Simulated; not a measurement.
# P_Si in SiC (P6_3mc), charge −1, part 2 of 2

How does the lattice of SiC (P6_3mc) respond to P_Si at charge −1, and which states lie at the filling edge? The model is a cell of 108 host atoms with 1 Si taken out and 1 P put in.

Plane-wave PAW DFT, r2SCAN; relaxation and single points of a defect supercell at fixed charge in a uniform background.

So far: The starting structure; Relaxation, r2SCAN.

### 3. Levels and charges at this geometry

Level of this step: plane-wave PAW DFT, r2SCAN; single point of a charged defect supercell on the structure relaxed with r2SCAN; PAW set soft_1.

Defect states can disperse in a cell of this size, so the energy is taken again at a 2×2×2 shifted mesh, on the relaxed structure. This run also reports how far each state near the gap is spread, and the spin density at the nuclei.

The sampling is now a 2×2×2 shifted mesh.

qm1_M2.point/input.yaml

```yaml
crystal:
  checkpoint: "../qm1_M2.relax.run"
  host: checkpoint
total_charge: -1
basis:
  ecutwfc: 500
  xc_grid: 2
hamiltonian:
  xc: r2scan
  pseudopotentials: { kind: paw, paw: { folder: soft_1 } }
kpoints:
  mp_grid: { grid: [2, 2, 2], shift: [0.5, 0.5, 0.5] }
magnetization:
  spin_polarized: true
  initial_magnetization: 2
  spin_locking: { lock_magnetization: hard }
scf:
  occupations: { method: fermi_dirac, width: 0.01 }
  max_iter: 60
output:
  forces: true
  eigenvalues: true
  charged_corrections:
    epsilon: [7.09, 7.09, 7.35]
    static_epsilon: [10.43, 10.43, 10.95]
    defect_position: [0.666667, 0.666667, 0.499722]
  eigenstates: { localisation: true }
  populations: true
  efg: {}
checkpoint:
  read: "../qm1_M2.relax.run"
  write: "../qm1_M2.point.run"
  compress: false
  write_wavefunctions: false
  write_every: 100000
```

Command:

```console
dft run input.yaml --threads 4 --pin off --max-ram 15073MiB --backend cpu --events-out ev --progress --plain --runs-dir out
```

Numbers of over 12 decimals in the logs are rounded to 6 here.

Output:

```text
[...]
crystal.checkpoint: the structure is that of <dir>, a `relax` run, at its step 5: its result, under r2scan at a charge of -1 e; 108 atoms read, 0 with a starting moment; crystal.structure_sha256 for this input is
[...]
Crystal: 108 atoms, lattice volume = 1116.095 Å³
Basis set: ecut = 500 eV, 28399 PW (Γ), exchange–correlation on 144×144×240 points (8 copies of the dense FFT grid, shifted against one another)
Bands: 326, of which v1, the nominal top of the filled ones, is band 217 counted from 1 (216 counted from 0)
Symmetry: 1 space group operations
[...]
k-points: 4 of 8 (time reversal used)
[...]
Stability of the state it starts from, as read at its close in the collinear treatment: not read, because the mixer in use, unlike msr1, does not test its closes by its own steps (another_mixer); its run was given moments
Starting moments: Σ|m| = 2 μB on 108 of 108 sites; this step starts from the density that it was given
[...]
SCF iter  11: F=-48237.569172 eV  HF=-48237.569172 eV  |F-HF|=2.31e-9  |Δ(HF+E_count)|=   5.22e-9  Δρ=5.75e-7 (↑5.75e-7 ↓5.27e-7)  dr2=1.02e-8  dr2_τ=4.59e-11  dr2_m=3.45e-10  M=2.000 μB ∫|m|=2.052 μB  ethr=9.77e-12  ⟨swp⟩=3.0  Hψ=5702  notcnv=0
SCF 1 converged in 11 iterations: F = -48237.569172 eV  dr2 = 1.02e-8
[...]
this state was not tested for a lower state beside it, because the mixer in use, unlike msr1, does not test its closes by its own steps (another_mixer; see scf.mixing.algorithm and scf.lower_state_search)
SCF converged after 11 iterations
Magnetization: 2.0000 μB (218.0000 up, 216.0000 down)
Absolute magnetization: 2.0587 μB (∫|ρ↑−ρ↓|, with the PAW one-centre terms)
[...]
Per-site moments (μB) at R_I (Å): [(0.00296092, 0.775970), (0.00346465, 0.775159), (0.00680502, 0.774938), [... 105 left out ...]
Free energy (F): -48237.569172 eV
[...]
Internal energy: -48237.569172 eV  (E = F + TS)
E sigma→0 (E₀):  -48237.569172 eV
Entropy (-TS):   -0.000000 eV (-0.000 meV/atom)
Fermi energy:    12.088601 (↑ 12.288315, ↓ 10.706347) eV
[...]
--- Forces (eV/Å), atoms counted from 1 ---
  atom   1  Si     0.03628770    -0.01830640     0.06561003
  atom   2  Si    -0.05765623     0.03672005     0.00908297
  [... 2 atoms left out ...]
  atom   5  Si     0.10002003    -0.06085853     0.06425394
  [... 23 atoms left out ...]
  atom  29  Si     0.02337973    -0.02060248    -0.00249620
  [... 29 atoms left out ...]
  atom  59  C     -0.10336148     0.05388676    -0.04014975
  [... 3 atoms left out ...]
  atom  63  Si     0.05171509    -0.02290266     0.02480768
  [... 7 atoms left out ...]
  atom  71  C      0.00295015     0.04115857    -0.00328301
  [... 17 atoms left out ...]
  atom  89  Si     0.01848146    -0.03470133    -0.00281874
  [... 8 atoms left out ...]
  atom  98  Si    -0.02823961     0.05986774     0.01033553
  [... 2 atoms left out ...]
  atom 101  P      0.09916079    -0.08276275     0.05133379
  [... 2 atoms left out ...]
  atom 104  C      0.13716817    -0.08147670     0.03094776
  [... 2 atoms left out ...]
  atom 107  C     -0.07724794     0.10090661    -0.03624634
  [... 1 atom left out ...]
  max |Σ_I F_I| component: 6.08e-2 eV/Å
--- PAW observables at the nuclei: V_zz in 10²¹ V/m², potentials from the cell's mean, atoms counted from 1 ---
  [... 8 lines on atoms farther from the defect left out ...]
  atom   5  Si V_zz =    +1.300181   η = 0.3457   by run symmetry: allowed
            electrostatic potential = -1361.292378 V   contact ρ = 12850.803009 e/Å³   contact ρ_s (e/Å³): all electrons +0.088118, valence +0.085509
  [... 46 lines on atoms farther from the defect left out ...]
  atom  29  Si V_zz =    +1.116994   η = 0.5054   by run symmetry: allowed
[...]
atom  59  C  V_zz =    +1.786745   η = 0.0593   by run symmetry: allowed
[...]
atom  63  Si V_zz =    +1.447435   η = 0.0284   by run symmetry: allowed
[...]
atom  71  C  V_zz =    +1.714011   η = 0.0082   by run symmetry: allowed
[...]
atom  89  Si V_zz =    +1.104137   η = 0.5441   by run symmetry: allowed
[...]
atom  98  Si V_zz =    +1.347245   η = 0.1118   by run symmetry: allowed
[...]
atom 101  P  V_zz =    -0.230735   η = 0.4205   by run symmetry: allowed
[...]
atom 104  C  V_zz =    +1.907361   η = 0.0216   by run symmetry: allowed
[...]
atom 107  C  V_zz =    +1.783523   η = 0.0593   by run symmetry: allowed
[...]
F Makov-Payne    = n/a  (the rows are of the electrons' constant alone; dft place-levels tells what screens the charge)
[...]
--- Band table (eV; the first three rows and the last of 8) ---
[...]
[... further k-points left out ...]
--- Löwdin populations: 108 sites ---
  site symbol       q [e]    m [muB]
     0     Si      2.9432     0.0138
     1     Si      2.9424     0.0145
  [... 2 atoms left out ...]
     4     Si      2.9730     0.0361
  [... 23 atoms left out ...]
    28     Si      2.9693     0.0309
  [... 29 atoms left out ...]
    58      C      4.9233     0.0162
  [... 3 atoms left out ...]
    62     Si      2.9734     0.0408
  [... 7 atoms left out ...]
    70      C      4.9244     0.0153
  [... 17 atoms left out ...]
    88     Si      2.9695     0.0308
  [... 8 atoms left out ...]
    97     Si      2.9494     0.0170
  [... 2 atoms left out ...]
   100      P      3.7425     0.0495
  [... 2 atoms left out ...]
   103      C      4.9333     0.0050
  [... 2 atoms left out ...]
   106      C      4.9236     0.0161
  [... 1 atom left out ...]
  spilling = 0.010847 (of n_electrons = 434.000000)
```

Elapsed: 7.2 min, on 4 threads of Arm Neoverse V2, shared host; peak memory 9.2 GiB.

Reading the cycles: dr2 is the Hartree energy of the density residual (eV), the measure of convergence; HF is the Harris–Foulkes estimate of the energy, which meets the free energy F at convergence.

Under r2SCAN at a 2×2×2 shifted mesh the largest force component on this structure is 0.15 eV/Å, so it isn't at rest in these settings.

States next to the filling edge at the first k-point, on the run's own zero (eigenstates.tsv). The participation number counts the atoms that a state is spread over, of 108; bands count from 0.

```tsv
spin	band	energy (eV)	occupation	participation	largest share on	share
down	210	8.673	1.00	65.9	C36	0.03
down	211	8.773	1.00	71.6	C44	0.03
down	212	8.892	1.00	76.6	C7	0.03
down	213	8.923	1.00	74.2	C94	0.02
down	214	9.018	1.00	74.2	C91	0.02
down	215	9.150	1.00	78.1	C12	0.02
down	216	12.215	0.00	86.2	P101	0.03
down	217	12.238	0.00	97.7	P101	0.02
down	218	12.529	0.00	93.8	Si28	0.02
down	219	12.551	0.00	89.6	Si52	0.02
down	220	12.832	0.00	102.5	P101	0.02
up	212	8.878	1.00	76.5	C7	0.03
up	213	8.909	1.00	74.1	C94	0.02
up	214	9.002	1.00	73.7	C91	0.02
up	215	9.137	1.00	77.8	C12	0.02
up	216	12.099	1.00	78.9	P101	0.03
up	217	12.130	1.00	92.3	P101	0.02
up	218	12.434	0.00	90.2	Si28	0.02
up	219	12.460	0.00	82.8	Si64	0.02
up	220	12.745	0.00	100.4	P101	0.02
up	221	13.193	0.00	91.5	P101	0.03
up	222	13.355	0.00	96.0	P101	0.03
```

Under r2SCAN at the first k-point of a 2×2×2 shifted mesh, the highest filled state is spin up, spread over 92 of 108 atoms, and the lowest empty one, 0.09 eV above it, is spin down, spread over 86 of 108 atoms.

Valence electrons by atom (Löwdin), nearest atoms first, with the excess over far atoms of the same element, which can also hold differences between inequivalent host sites (the log counts sites from 0):

```tsv
atom	distance from the centre (Å)	electrons	excess
P101	0.01	3.742	-
C107	1.82	4.924	-0.059
C59	1.83	4.923	-0.060
C104	1.83	4.933	-0.050
C71	1.84	4.924	-0.058
Si29	3.07	2.969	0.013
Si89	3.08	2.969	0.014
Si5	3.08	2.973	0.017
```

The atoms' spheres hold 0.40 of the 2 μB, none over 0.02 μB.

Isotropic hyperfine couplings from the contact spin densities (Fermi contact term with core polarisation, no dipolar part), the largest:

```tsv
atom	isotope	distance from the centre (Å)	contact spin density (e/Å³)	A (MHz)
C59	13C	1.83	0.319	26.6
C107	13C	1.82	0.317	26.4
C71	13C	1.84	0.292	24.3
P101	31P	0.01	0.141	19.0
C11	13C	4.74	0.215	17.9
C47	13C	4.74	0.186	15.5
C35	13C	4.74	0.186	15.5
C95	13C	3.61	0.183	15.2
C83	13C	3.61	0.181	15.1
C23	13C	3.62	0.181	15.1
```

From the caveats of place-levels on the r2SCAN run of this state at a 2×2×2 shifted mesh, each cut to its opening words:

- charge −1 (2 μB): it parts from the run at its places by a charge that spreads by about 3.4 Å along one vector (1.4 Å or more is wide), by its potential at epsilon [7.09, 7.09, [...]
- charge −1 (2 μB): its alignment with the host at atomic sites is doubtful: the mean over the far sites moves by -0.1580 eV from their farther parts to their nearer, more than [...]
- charge −1 (2 μB): its sublattices stand up to 0.0205 Å off the host's, which by the two runs' forces adds about +0.03 eV to its energy against the host's, and moves the band [...]
- charge −1 (2 μB): its moments are held at its close (magnetization.spin_locking), by a field of 0.059 eV a Bohr magneton, and its energy and levels are of the state that this [...]
- charge −1 (2 μB): flagged: stability check not made

### 4. Summary of results

```json
{"charge": "−1", "total moment": "2.00 μB, locked in the input", "energy over the lowest state of this charge, uncorrected": "0.03 eV", "energy gained in the first finished relaxation of this state as set up": "3.68 eV, from the randomly displaced start", "largest displacement from the ideal sites": "0.07 Å", "neighbours of P101": "C 1.82, C 1.83, C 1.83, C 1.84, Si 3.08, Si 3.08, Si 3.09, Si 3.09, Si 3.09, Si 3.09, Si 3.09, Si 3.09, Si 3.09, Si 3.09 Å", "move of P101 off its site": "0.01 Å", "highest filled state at the first k-point": "spin up, spread over 92 of 108 atoms", "lowest empty state at the first k-point": "0.09 eV above it, spin down, spread over 86 of 108 atoms"}
```

**Reading.** At charge −1 the cell relaxes by 3.68 eV from its start (a figure that depends in part on that start) in its first finished relaxation; after the last one (r2SCAN) atoms stand up to 0.07 Å from the ideal sites; at the first k-point the highest filled state is spread over 92 of 108 atoms and the lowest empty one lies 0.09 eV above it. place-levels (r2SCAN) holds charge −1 at 0 μB (lowest) and 2 μB (0.02 eV over the lowest), and puts (0/−1) at 2.42 eV (with band filling) above the valence top, with a gap of 2.37 eV. Another run of this charge, with another spin or start, lies 0.03 eV lower under r2SCAN at a 2×2×2 shifted mesh, a margin that sampling or further relaxation can turn. The energy fell by 3.682 eV from the randomly displaced start; against the sites as typed, C104 ends farthest off, by 0.07 Å, once the mean shift is taken out. Under r2SCAN the spin or a carrier reads as spread out; as far as it is, those hyperfine couplings shrink as the cell grows and aren't those of a centre alone. Keep in mind: r2SCAN makes the gap too small and tends to spread out bound carriers; force components of up to 0.15 eV/Å remain in a run at the final settings.

[Logs are printed without paths, hosts, clocks, repeated set-up lines and the standing remarks that a program may print on its own settings, such as how far it seeks lower states.]

[Hosts, paths, dates, database ids (printed as entryN), source tags and the programs' standing remarks are cut or masked in the printed files.]

[A defect's name tells the site on which it was built; relaxed atoms can leave that site.]

[For some hosts the program warned that the k-mesh of the response run may be too coarse for force constants and the static dielectric constant; such warnings are not shown here.]
